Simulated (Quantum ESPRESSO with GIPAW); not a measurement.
# Li2O: how strain moves the 17O line

GIPAW runs (PBEsol, plane-wave PAW from pslibrary 1.0.0 recipes, cutoffs 55 and 330 Ry, one 6×6×6 mesh for all shielding runs; Quantum ESPRESSO with GIPAW, a patched development version; no spin-orbit coupling, no macroscopic shape term) on Li2O, space group R-3m before straining. The cell below is strained equally along all axes, and the atoms are relaxed in pw.x at each strain, zero included.

```
CELL_PARAMETERS angstrom
1.81200 1.04616 2.65667
-1.81200 1.04616 2.65667
0.00000 -2.09232 2.65667
ATOMIC_POSITIONS crystal
O 0.00000 0.00000 0.00000
Li 0.75319 0.75319 0.75319
Li 0.24681 0.24681 0.24681
```

The cell is an entry of the Crystallography Open Database; it need not be the form that is stable at ambient conditions.

The bonds are those of O (atom 1; bound to Li8). One row is withheld.

```
strain (%)  mean bond (Å)  σ_iso O (ppm)  σ_iso Li (ppm)  span O (ppm)
        -2         2.1014         180.42          78.492           8.7
      -1.5         2.1121         179.25          78.639           8.4
        -1         2.1227         178.05          78.782           8.2
         0         2.1440         175.71          79.066           7.7
      +0.5         2.1547         174.52          79.208           7.4
        +1         2.1654              ?               ?             ?
        +2         2.1867         170.86          79.601           6.5
```

**Task.** Fit σ_iso of O against strain, judge whether a straight line is enough, and predict the withheld row at +1 %.

1. With n = 6: Σx = -2.000, Σy = 1058.81, Σx² = 11.5000, Σxy = -378.785.

2. Slope b = (nΣxy − ΣxΣy)/(nΣx² − (Σx)²) = -2.39 ppm per %, intercept a = (Σy − bΣx)/n = 175.67 ppm.

3. Residuals (run less line), in the order of the table: -0.02, -0.00, -0.01, +0.04, +0.04, -0.04 ppm. They bend in one sense; the largest is 0.4 % of the range of σ, so a line serves for most purposes and a parabola takes up the rest: σ = 175.70 − 2.387 x − 0.017 x², with residuals of 0.02 ppm or less.

4. At +1 % (inside the fitted range) the line gives 173.29 ppm and the parabola 173.30 ppm.

5. The run gives:

```
strain (%)  mean bond (Å)  σ_iso O (ppm)  σ_iso Li (ppm)  span O (ppm)
        +1         2.1654         173.30          79.344           7.1
```

Prediction less run: the line misses by -0.01 ppm, the parabola hits it to the digits shown. By the parabola, a strain of +1 % changes σ of O by -2.40 ppm and one of −1 % by +2.37 ppm; the mean slope is -2.39 ppm per %, or 1.1 ppm for 0.01 Å of mean bond length. The shift moves the opposite way, scaled by the slope of a reference line. Over the table σ of Li goes from 78.49 to 79.60 ppm. Zero strain is the database's lattice with relaxed atoms, not this functional's rest cell, and neither cutoff nor mesh was tested for the slopes. The omitted shape term, common to all sites, changes with strain too. This build of gipaw.x prints that it is not audited and that its numbers are no references by themselves. The relaxations ran on cheaper settings and stop at small residual forces, which adds noise that small residuals can't be told from. 17O is quadrupolar, so a real line also moves with the field gradient, which is not computed here. pw.x warned of eigenvalues not converged in some cycles of these runs, which then met the threshold.

Measured cost of this study's runs, whether or not they are used above (PBEsol, Li2O, 3 atoms), all on 4 MPI ranks of Arm Neoverse V2, shared host:

| program | run | k-mesh | cutoff | runs | wall time |
| --- | --- | --- | --- | --- | --- |
| Quantum ESPRESSO's pw.x | SCF | 6×6×6 | 55 Ry | 8 | 4.5 to 8.5 s each |
| Quantum ESPRESSO's pw.x | relaxation of atoms | 5×5×5 | 50 Ry | 1 | 15 s |
| Quantum ESPRESSO's gipaw.x | NMR shieldings | 6×6×6 | 55 Ry | 7 | 28 to 38 s each |
| Quantum ESPRESSO's pw.x | relaxation of atoms | 6×6×6 | 50 Ry | 6 | 8.5 to 19 s each |

Each time is that of one step. Some steps read the files of earlier runs, which need not all be listed here.

[Banner, clock, file and message-heading lines were taken out of the pw.x and gipaw.x logs.]

[Logs are printed without paths, hosts, clocks, repeated set-up lines and the standing remarks that a program may print on its own settings, such as how far it seeks lower states.]

[Hosts, paths, dates, database ids (printed as entryN), source tags and the programs' standing remarks are cut or masked in the printed files.]

[This study's Quantum ESPRESSO runs used a patched development version (8.0dev).]
